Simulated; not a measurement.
**Ba2FeMoO6: which magnetic order is lowest**

Aim: find out whether Ba2FeMoO6 carries moments, and which collinear order costs least.

Main program and level: unnamed code; PBE with U = 4.5 eV on Fe d and U = 2 eV on Mo d; plane-wave spin-polarised DFT, collinear, PAW, self-consistent single point; PAW set soft_1.

## Step 1: Starting point

It takes space group Fm-3m (No. 225, cubic). The conventional cell has a = 8.069 Å, b = 8.069 Å, c = 8.069 Å, α = 90.00°, β = 90.00°, γ = 90.00°. Nearest to Ba lie 12 O at 2.85 Å. Nearest to Fe lie 6 O at 2.07 Å. Nearest to Mo lie 6 O at 1.96 Å. Nearest to O lie 1 Mo at 1.96 Å and 1 Fe at 2.07 Å and 4 Ba at 2.85 Å. Farther neighbours and most contacts between anions are not listed.

## Step 2: Order 1, typed as ferro ++

A self-consistent run from these starting moments shows which magnetic state they lead to.

All moments start parallel, the simplest order.

input.yaml reads:

```yaml
crystal:
  lattice:
    - [0.0, 4.0345, 4.0345]
    - [4.0345, 0.0, 4.0345]
    - [4.0345, 4.0345, 0.0]
  atoms:
    - { symbol: Ba, position: [0.25, 0.25, 0.25] }
    - { symbol: Ba, position: [0.75, 0.75, 0.75] }
    - { symbol: Fe, position: [0.5, 0.5, 0.5], spin: 4.0 }
    - { symbol: Mo, position: [0.0, 0.0, 0.0], spin: 2.0 }
    - { symbol: O, position: [0.7568, 0.2432, 0.2432] }
    - { symbol: O, position: [0.2432, 0.7568, 0.2432] }
    - { symbol: O, position: [0.2432, 0.7568, 0.7568] }
    - { symbol: O, position: [0.7568, 0.2432, 0.7568] }
    - { symbol: O, position: [0.2432, 0.2432, 0.7568] }
    - { symbol: O, position: [0.7568, 0.7568, 0.2432] }
magnetization:
  spin_polarized: true
kpoints:
  mp_grid: { grid: [6, 6, 6] }
hamiltonian:
  xc: pbe
  hubbard:
    sites:
      - { species: Fe, l: d, u_eff: 4.5 }
      - { species: Mo, l: d, u_eff: 2.0 }
    projectors: ortho-atomic
  pseudopotentials: { kind: paw, paw: { folder: soft_1 } }
scf:
  occupations: { method: fermi_dirac, width: 0.05 }
checkpoint:
  write: ground.run
  compress: false
  write_wavefunctions: false
  write_every: 100000
```

The run is started by

```sh
> dft run input.yaml --threads 8 --pin off --max-ram 15360MiB --backend cpu --events-out ev --progress --plain --runs-dir out
```

Numbers of over 12 decimals in the logs are rounded to 6 here.

Log:

```text
Engine: dft, aarch64-unknown-linux-gnu
Pseudopotentials: kind: paw
Pseudopotential: Ba, paw, valence charge 10, recommended cutoff 420 eV (normal), soft_1/Ba.paw
Pseudopotential: Fe, paw, valence charge 16, recommended cutoff 420 eV (normal), soft_1/Fe.paw
Pseudopotential: Mo, paw, valence charge 14, recommended cutoff 420 eV (normal), soft_1/Mo.paw
Pseudopotential: O, paw, valence charge 6, recommended cutoff 420 eV (normal), soft_1/O.paw
Functional definition: PBE
  parameter kappa = 0.804
  parameter beta = 0.066725
  exchange = pbe_x(kappa = kappa, mu = beta*pi^2/3)
  correlation = pbe_c(beta = beta)
Crystal: 10 atoms, lattice volume = 131.341 Å³
Basis set: ecut = 420 eV, 2637 PW (Γ)
Bands: 56, of which v1, the nominal top of the filled ones, is band 43 counted from 1 (42 counted from 0)
Symmetry: 48 space group operations
Space group: Fm-3m (ITA 225), of the structure as read, at distance tolerance 5.1e-5 Å
Magnetic group: BNS 225.116 (UNI 1618), of the structure as read, at distance tolerance 5.1e-5 Å
k-points: 16 of 216
Non-local potential: Ba, projectors of the file, l = 0: 3, l = 1: 2, l = 2: 2, l = 3: 2
Non-local potential: Fe, projectors of the file, l = 0: 3, l = 1: 2, l = 2: 3, l = 3: 1
Non-local potential: Mo, projectors of the file, l = 0: 3, l = 1: 2, l = 2: 2, l = 3: 1
Non-local potential: O, projectors of the file, l = 0: 2, l = 1: 2, l = 2: 1
PAW form: soft (Blöchl's): semilocal exchange-correlation on the pseudo side does not see the compensation charge
PAW one-centre angular grid: Ba, 194 points (default); XC on 64 Gauss nodes
PAW one-centre angular grid: Fe, 590 points (default); XC on 64 Gauss nodes
PAW one-centre angular grid: Mo, 590 points (default); XC on 64 Gauss nodes
PAW one-centre angular grid: O, 110 points (default); XC on 64 Gauss nodes
Initial density: superposition of atomic densities (chi_scale 0.1, normalization cell, long waves kept (reshape's long-wave potential 0.00 eV rms))
Starting moments: Σ|m| = 6 μB on 2 of 10 sites
Initial wavefunctions: pseudopotential atomic-orbital guess
Functional: x = pbe(κ = 0.804, μ = 0.219515), c = pbe(β = 0.066725)
SCF iter   1: F=—  HF=-24751.138227 eV  |F-HF|=—  |Δ(HF+E_count)|=         —  Δρ=8.29e-2 (↑8.29e-2 ↓6.19e-2)  dr2=4.20e1  dr2_m=1.79e0  M=4.000 μB ∫|m|=4.003 μB  β_m=0.30  ethr=3.10e-3  ⟨swp⟩=11.2  Hψ=8826  notcnv=0  defer=12
preconditioner: auto → Kerker (q_TF=auto, 2.542 Å⁻¹)  [metal: Δε(μ)=0.007 eV  Ē_g=12.390 eV  σ=0.050 eV  W_gap=0.03  n_scr=26 (ndim 8)  ℏωp=26.3 eV  f_vac=0.000  D(μ)=6.09/eV (n_scr^D=58)]
spin=Collinear: Kerker preconditioning applied to the charge; magnetization (m = ρ↑ − ρ↓) channel mixes plain (no charge-response kernel on spin).
SCF iter   2: F=—  HF=-24746.417326 eV  |F-HF|=—  |Δ(HF+E_count)|=    4.72e0  Δρ=5.62e-2 (↑5.62e-2 ↓2.43e-2)  dr2=1.61e1  dr2_m=8.02e-1  M=4.000 μB ∫|m|=4.096 μB  β_m=0.30  ethr=3.10e-3  ⟨swp⟩=3.6  Hψ=3987  notcnv=0  defer=166
SCF iter   3: F=—  HF=-24744.409475 eV  |F-HF|=—  |Δ(HF+E_count)|=    2.01e0  Δρ=5.52e-2 (↑1.36e-2 ↓5.52e-2)  dr2=5.53e0  dr2_m=9.21e-1  M=5.509 μB ∫|m|=5.517 μB  β_m=0.30  ethr=3.10e-3  ⟨swp⟩=5.3  Hψ=4661  notcnv=0  defer=145
SCF iter   4: F=—  HF=-24745.004031 eV  |F-HF|=—  |Δ(HF+E_count)|=   5.95e-1  Δρ=3.71e-2 (↑3.71e-2 ↓3.09e-2)  dr2=8.59e0  dr2_m=3.59e-1  M=4.000 μB ∫|m|=4.074 μB  β_m=0.30  ethr=3.10e-3  ⟨swp⟩=4.5  Hψ=4035  notcnv=0  defer=147
SCF iter   5: F=—  HF=-24745.260375 eV  |F-HF|=—  |Δ(HF+E_count)|=   2.56e-1  Δρ=5.36e-2 (↑2.43e-2 ↓5.36e-2)  dr2=1.21e1  dr2_m=6.66e-1  M=5.400 μB ∫|m|=5.409 μB  β_m=0.30  ethr=3.10e-3  ⟨swp⟩=5.0  Hψ=5009  notcnv=0  defer=151
SCF iter   6: F=—  HF=-24744.280407 eV  |F-HF|=—  |Δ(HF+E_count)|=   9.80e-1  Δρ=3.69e-2 (↑8.85e-3 ↓3.69e-2)  dr2=3.35e0  dr2_m=3.23e-1  M=5.255 μB ∫|m|=5.269 μB  β_m=0.30  ethr=3.10e-3  ⟨swp⟩=4.2  Hψ=3670  notcnv=0  defer=147
SCF iter   7: F=—  HF=-24743.954117 eV  |F-HF|=—  |Δ(HF+E_count)|=   3.26e-1  Δρ=1.50e-2 (↑1.14e-2 ↓1.50e-2)  dr2=5.68e-1  dr2_m=1.13e-1  M=4.720 μB ∫|m|=4.784 μB  β_m=0.30  ethr=3.10e-3  ⟨swp⟩=3.3  Hψ=2596  notcnv=0  defer=149
SCF iter   8: F=—  HF=-24743.908998 eV  |F-HF|=—  |Δ(HF+E_count)|=   4.51e-2  Δρ=1.10e-2 (↑5.27e-3 ↓1.10e-2)  dr2=2.10e-1  dr2_m=7.06e-2  M=4.515 μB ∫|m|=4.598 μB  β_m=0.30  ethr=6.60e-4  ⟨swp⟩=3.6  Hψ=3101  notcnv=0  defer=139
SCF iter   9: F=—  HF=-24743.936349 eV  |F-HF|=—  |Δ(HF+E_count)|=   2.74e-2  Δρ=7.71e-3 (↑7.66e-3 ↓7.71e-3)  dr2=2.35e-2  dr2_m=6.77e-2  M=4.338 μB ∫|m|=4.509 μB  β_m=0.30  ethr=2.44e-4  ⟨swp⟩=3.8  Hψ=3106  notcnv=0  defer=117
SCF iter  10: F=—  HF=-24743.976736 eV  |F-HF|=—  |Δ(HF+E_count)|=   4.04e-2  Δρ=8.08e-3 (↑7.24e-3 ↓8.08e-3)  dr2=1.26e-2  dr2_m=6.88e-2  M=4.182 μB ∫|m|=4.577 μB  β_m=0.30  ethr=2.74e-5  ⟨swp⟩=2.4  Hψ=2694  notcnv=0  defer=118
[...]
spin-set hold released at iteration 15 (site moments contracting): the magnetisation degrees of freedom join the quasi-Newton model from the next iteration; the mixer history was flushed
[...]
SCF 1 converged in 25 iterations: F = -24744.132386 eV  dr2 = 1.43e-9
  greatest PAW one-centre occupation: 1.002 electrons in one spin orbital (limit 2), on the Fe atom at site 2 (counted from 0), in its partial waves of l = 1
Symmetry: 12 space group operations
k-points: 32 of 216
Initial density: read from a saved state, or passed on in memory by an earlier SCF of this step, an earlier step, the calling program or the single point that the run made first
Starting moments: Σ|m| = 6 μB on 2 of 10 sites; this step starts from the density that it was given
[...]
preconditioner: auto → Resta (q_TF=auto, 2.542 Å⁻¹)  ε∞=5.1  [insulator: Δε(μ)=1.400 eV  Ē_g=13.321 eV  σ=0.050 eV  W_gap=1.00  n_scr=26 (ndim 8)  ℏωp=27.1 eV  f_vac=0.000  D(μ)=0.00/eV (n_scr^D=0)  ε∞_Penn≈5.1]
spin=Collinear: Resta preconditioning applied to the charge; magnetization (m = ρ↑ − ρ↓) channel mixes plain (no charge-response kernel on spin).
[...]
SCF 2 converged in 10 iterations: F = -24744.467801 eV  dr2 = 4.96e-10
  greatest PAW one-centre occupation: 1.003 electrons in one spin orbital (limit 2), on the Fe atom at site 2 (counted from 0), in its partial waves of l = 1
Symmetry: 8 space group operations
k-points: 46 of 216
[...]
preconditioner: auto → Resta (q_TF=auto, 2.542 Å⁻¹)  ε∞=5.1  [insulator: Δε(μ)=1.137 eV  Ē_g=13.321 eV  σ=0.050 eV  W_gap=1.00  n_scr=26 (ndim 8)  ℏωp=27.1 eV  f_vac=0.000  D(μ)=0.00/eV (n_scr^D=0)  ε∞_Penn≈5.1]
spin=Collinear: Resta preconditioning applied to the charge; magnetization (m = ρ↑ − ρ↓) channel mixes plain (no charge-response kernel on spin).
[...]
preconditioner: auto → Kerker (q_TF=auto, 2.542 Å⁻¹)  [metal: Δε(μ)=0.027 eV  Ē_g=13.363 eV  σ=0.050 eV  W_gap=0.13  n_scr=26 (ndim 8)  ℏωp=27.1 eV  f_vac=0.000  D(μ)=1.75/eV (n_scr^D=8)]
spin=Collinear: Kerker preconditioning applied to the charge; magnetization (m = ρ↑ − ρ↓) channel mixes plain (no charge-response kernel on spin).
[...]
SCF 3 converged in 8 iterations: F = -24744.473709 eV  dr2 = 2.73e-9
[...]
eigensolver tolerance schedule: the retry pair's looser diagonalisation over-reported the residual by 37920.39 of it (diagonalisation noise at an unbounded share of the residual, at the tolerance the schedule requests for it); recorded, not acted on — ethr = c·dr2/N_el stays at c = 1.0e-1
preconditioner: auto → Resta (q_TF=auto, 2.542 Å⁻¹)  ε∞=5.2  [insulator: Δε(μ)=0.418 eV  Ē_g=13.303 eV  σ=0.050 eV  W_gap=0.97  n_scr=26 (ndim 8)  ℏωp=27.1 eV  f_vac=0.000  D(μ)=0.01/eV (n_scr^D=0)  ε∞_Penn≈5.2]
spin=Collinear: Resta preconditioning applied to the charge; magnetization (m = ρ↑ − ρ↓) channel mixes plain (no charge-response kernel on spin).
[...]
SCF 4 converged in 2 iterations: F = -24744.473709 eV  dr2 = 9.25e-10
Symmetry: 4 space group operations
k-points: 68 of 216
Initial wavefunctions: those read from a saved state, or passed on in memory by an earlier step or the calling program
[...]
spin=Collinear: Resta preconditioning applied to the charge; magnetization (m = ρ↑ − ρ↓) channel mixes plain (no charge-response kernel on spin).
[...]
an SCF along what the orbitals of the run's state read of its open shells (or to have them read: on a GPU, or by another smearing), with 44 of the crystal's symmetry operations given up (68 k-points in place of 16), reached no lower state that the run goes on to. This is no proof of a minimum
[...]
spin=Collinear: Resta preconditioning applied to the charge; magnetization (m = ρ↑ − ρ↓) channel mixes plain (no charge-response kernel on spin).
[...]
an SCF along what the orbitals of the run's state read of its open shells (or to have them read: on a GPU, or by another smearing), with 44 of the crystal's symmetry operations given up (68 k-points in place of 16), reached no lower state that the run goes on to. This is no proof of a minimum
Starting moments: Σ|m| = 9 μB on 2 of 10 sites
[...]
preconditioner: auto → Kerker (q_TF=auto, 2.542 Å⁻¹)  [metal: Δε(μ)=0.016 eV  Ē_g=12.363 eV  σ=0.050 eV  W_gap=0.08  n_scr=26 (ndim 8)  ℏωp=26.3 eV  f_vac=0.000  D(μ)=6.67/eV (n_scr^D=58)]
spin=Collinear: Kerker preconditioning applied to the charge; magnetization (m = ρ↑ − ρ↓) channel mixes plain (no charge-response kernel on spin).
[...]
SCF iter  13: F=—  HF=-24744.133277 eV  |F-HF|=—  |Δ(HF+E_count)|=   1.02e-3  Δρ=4.99e-4 (↑5.81e-5 ↓4.99e-4)  dr2=1.96e-4  dr2_m=6.79e-5  M=4.000 μB ∫|m|=5.185 μB  β_m=1.00  ethr=2.20e-7  ⟨swp⟩=2.0  Hψ=8610  notcnv=0  defer=271
SCF iter  14: F=—  HF=-24744.132555 eV  |F-HF|=—  |Δ(HF+E_count)|=   7.22e-4  Δρ=3.12e-4 (↑4.46e-5 ↓3.12e-4)  dr2=1.45e-4  dr2_m=2.83e-5  M=4.000 μB ∫|m|=5.191 μB  β_m=1.00  ethr=2.20e-7  ⟨swp⟩=2.0  Hψ=8828  notcnv=0  defer=271
SCF iter  15: F=—  HF=-24744.132488 eV  |F-HF|=—  |Δ(HF+E_count)|=   6.68e-5  Δρ=1.96e-4 (↑2.03e-5 ↓1.96e-4)  dr2=5.04e-5  dr2_m=1.18e-5  M=4.000 μB ∫|m|=5.193 μB  β_m=1.00  ethr=1.68e-7  ⟨swp⟩=1.6  Hψ=5112  notcnv=0  defer=271
SCF iter  16: F=—  HF=-24744.132473 eV  |F-HF|=—  |Δ(HF+E_count)|=   1.51e-5  Δρ=1.41e-4 (↑1.60e-5 ↓1.41e-4)  dr2=2.31e-5  dr2_m=5.69e-6  M=4.000 μB ∫|m|=5.192 μB  β_m=1.00  ethr=5.86e-8  ⟨swp⟩=2.0  Hψ=7993  notcnv=0  defer=274
SCF iter  17: F=—  HF=-24744.132588 eV  |F-HF|=—  |Δ(HF+E_count)|=   1.15e-4  Δρ=1.71e-4 (↑1.39e-5 ↓1.71e-4)  dr2=1.37e-5  dr2_m=8.53e-6  M=4.000 μB ∫|m|=5.191 μB  β_m=1.00  ethr=2.68e-8  ⟨swp⟩=2.0  Hψ=8862  notcnv=0  defer=274
SCF iter  18: F=—  HF=-24744.132484 eV  |F-HF|=—  |Δ(HF+E_count)|=   1.04e-4  Δρ=1.23e-4 (↑3.97e-5 ↓1.23e-4)  dr2=1.43e-5  dr2_m=3.84e-6  M=4.000 μB ∫|m|=5.192 μB  β_m=1.00  ethr=1.59e-8  ⟨swp⟩=2.0  Hψ=8885  notcnv=0  defer=274
SCF iter  19: F=—  HF=-24744.132408 eV  |F-HF|=—  |Δ(HF+E_count)|=   7.60e-5  Δρ=6.59e-5 (↑1.02e-5 ↓6.59e-5)  dr2=4.63e-6  dr2_m=1.19e-6  M=4.000 μB ∫|m|=5.193 μB  β_m=1.00  ethr=1.59e-8  ⟨swp⟩=2.0  Hψ=8873  notcnv=0  defer=274
SCF iter  20: F=—  HF=-24744.132393 eV  |F-HF|=—  |Δ(HF+E_count)|=   1.46e-5  Δρ=5.74e-5 (↑1.03e-5 ↓5.74e-5)  dr2=5.43e-6  dr2_m=7.86e-7  M=4.000 μB ∫|m|=5.194 μB  β_m=1.00  ethr=5.38e-9  ⟨swp⟩=2.1  Hψ=8881  notcnv=0  defer=274
SCF iter  21: F=—  HF=-24744.132388 eV  |F-HF|=—  |Δ(HF+E_count)|=   5.50e-6  Δρ=1.45e-5 (↑2.19e-6 ↓1.45e-5)  dr2=9.93e-8  dr2_m=6.36e-8  M=4.000 μB ∫|m|=5.193 μB  β_m=0.92  ethr=1.16e-10  ⟨swp⟩=1.8  Hψ=14774  notcnv=0
SCF iter  22: F=-24744.132387 eV  HF=-24744.132387 eV  |F-HF|=4.17e-8  |Δ(HF+E_count)|=   1.09e-6  Δρ=7.58e-6 (↑1.37e-6 ↓7.58e-6)  dr2=3.77e-8  dr2_m=1.96e-8  M=4.000 μB ∫|m|=5.193 μB  ethr=1.16e-10  ⟨swp⟩=3.0  Hψ=12557  notcnv=0
SCF 5 converged in 22 iterations: F = -24744.132387 eV  dr2 = 3.77e-8
SCF converged after 2 iterations
Magnetization: 4.0000 μB (45.0000 up, 41.0000 down)
Absolute magnetization: 4.0912 μB (∫|ρ↑−ρ↓|, with the PAW one-centre terms)
Spin contamination: 0.0398 ħ² per cell (⟨S²⟩ above its minimum at these occupations)
Per-site moments (μB) at R_I (Å): [(-0.00119422, 1.177007), (-0.00119422, 1.177007), (3.439251, 0.854749), (0.012050, 0.809482), (0.036230, 0.809482), (0.031905, 0.809482), (0.036230, 0.809482), (0.031905, 0.809482), (0.036230, 0.809482), (0.036230, 0.809482)]
Free energy (F): -24744.473709 eV
Harris-Foulkes:  -24744.473709 eV  (|F-HF|=2.07e-10)
Internal energy: -24744.473561 eV  (E = F + TS)
E sigma→0 (E₀):  -24744.473635 eV
Entropy (-TS):   -0.000148 eV (-0.015 meV/atom)
Fermi energy:    12.213761 eV
--- Per-component energies (eV) ---
  E_band       = -418.443488
  E_kinetic    = 2075.649960
  E_local      = -6684.930620  (includes V_loc(G=0)·N_el)
  E_nonlocal   = 941.913782
  E_hartree    = 2626.638756
  E_xc         = -1113.917713
  E_vxc        = -1167.610260  (∫ρ·V_xc dr)
  E_hubbard    = 3.391515  (on-site DFT+U / exact-exchange correction)
  E_vhub       = -11.355471  (the Hubbard potential's part of the band-sum identity)
  E_paw        = -15959.335980  (= ΣΔE_a)
  E_vpaw       = -825.390341  (= ΣTr[D̂ρ^β])
  E_aug_tail   = 0.003508  (compensation charges beyond the density's cutoff)
  E_ewald      = -6633.886770
  E_smearing   = -0.000148  (= −TS)
  E_closure    = 0.000000  (closes the sum)
  Σ components = -24744.473709   (vs F -24744.473709, Δ=0.00e0)
--- Band table (eV; the first three rows and the last of 92) ---
  k-point 0 ↑: bands = [... 39 lower, 10.1855, 10.1944, 10.2135, 10.4268, 10.4681, 10.4777, 13.1524, 13.1832, ... 9 higher]
  k-point 1 ↑: bands = [... 39 lower, 9.9469, 10.2586, 10.3018, 10.3792, 10.5704, 10.6708, 13.1498, 13.1947, ... 9 higher]
  k-point 2 ↑: bands = [... 39 lower, 9.8989, 9.9544, 9.9923, 10.1762, 11.1489, 11.2990, 13.1088, 13.1861, ... 9 higher]
  k-point 45 ↓: bands = [... 39 lower, 10.4413, 11.9843, 12.4019, 13.5427, 13.5859, 15.2392, 15.4962, 15.6850, ... 9 higher]
Occupation matrices written to <dir>
```

It took 2.9 min on 8 threads of Arm Neoverse V1, shared host; peak memory 3 GiB.

The column dr2 measures how far the density is from self-consistency, as an energy; F and HF (Harris–Foulkes) agree once it is small.

Site moment by atom:

| atom | site moment (μB) |
| --- | --- |
| Ba1 | 0.00 |
| Ba2 | 0.00 |
| Fe3 | 3.44 |
| Mo4 | 0.01 |
| O5 | 0.04 |
| O6 | 0.03 |
| O7 | 0.04 |
| O8 | 0.03 |
| O9 | 0.04 |
| O10 | 0.04 |

The run ends ferromagnetic, with moments up to 3.44 μB; some typed moments fell under 0.15 μB.

[end of part 1 of 2]

[Logs and program files are shortened in this print: banners, set-up blocks, solver, clock and traceback lines can be left out without a mark of their own.]

[Logs are printed without paths, hosts, clocks, repeated set-up lines and the standing remarks that a program may print on its own settings, such as how far it seeks lower states.]

[Hosts, paths, dates, database ids (printed as entryN), source tags and the programs' standing remarks are cut or masked in the printed files.]

[Where a cell is said to come from a database of computed structures, the database is the Materials Project.]
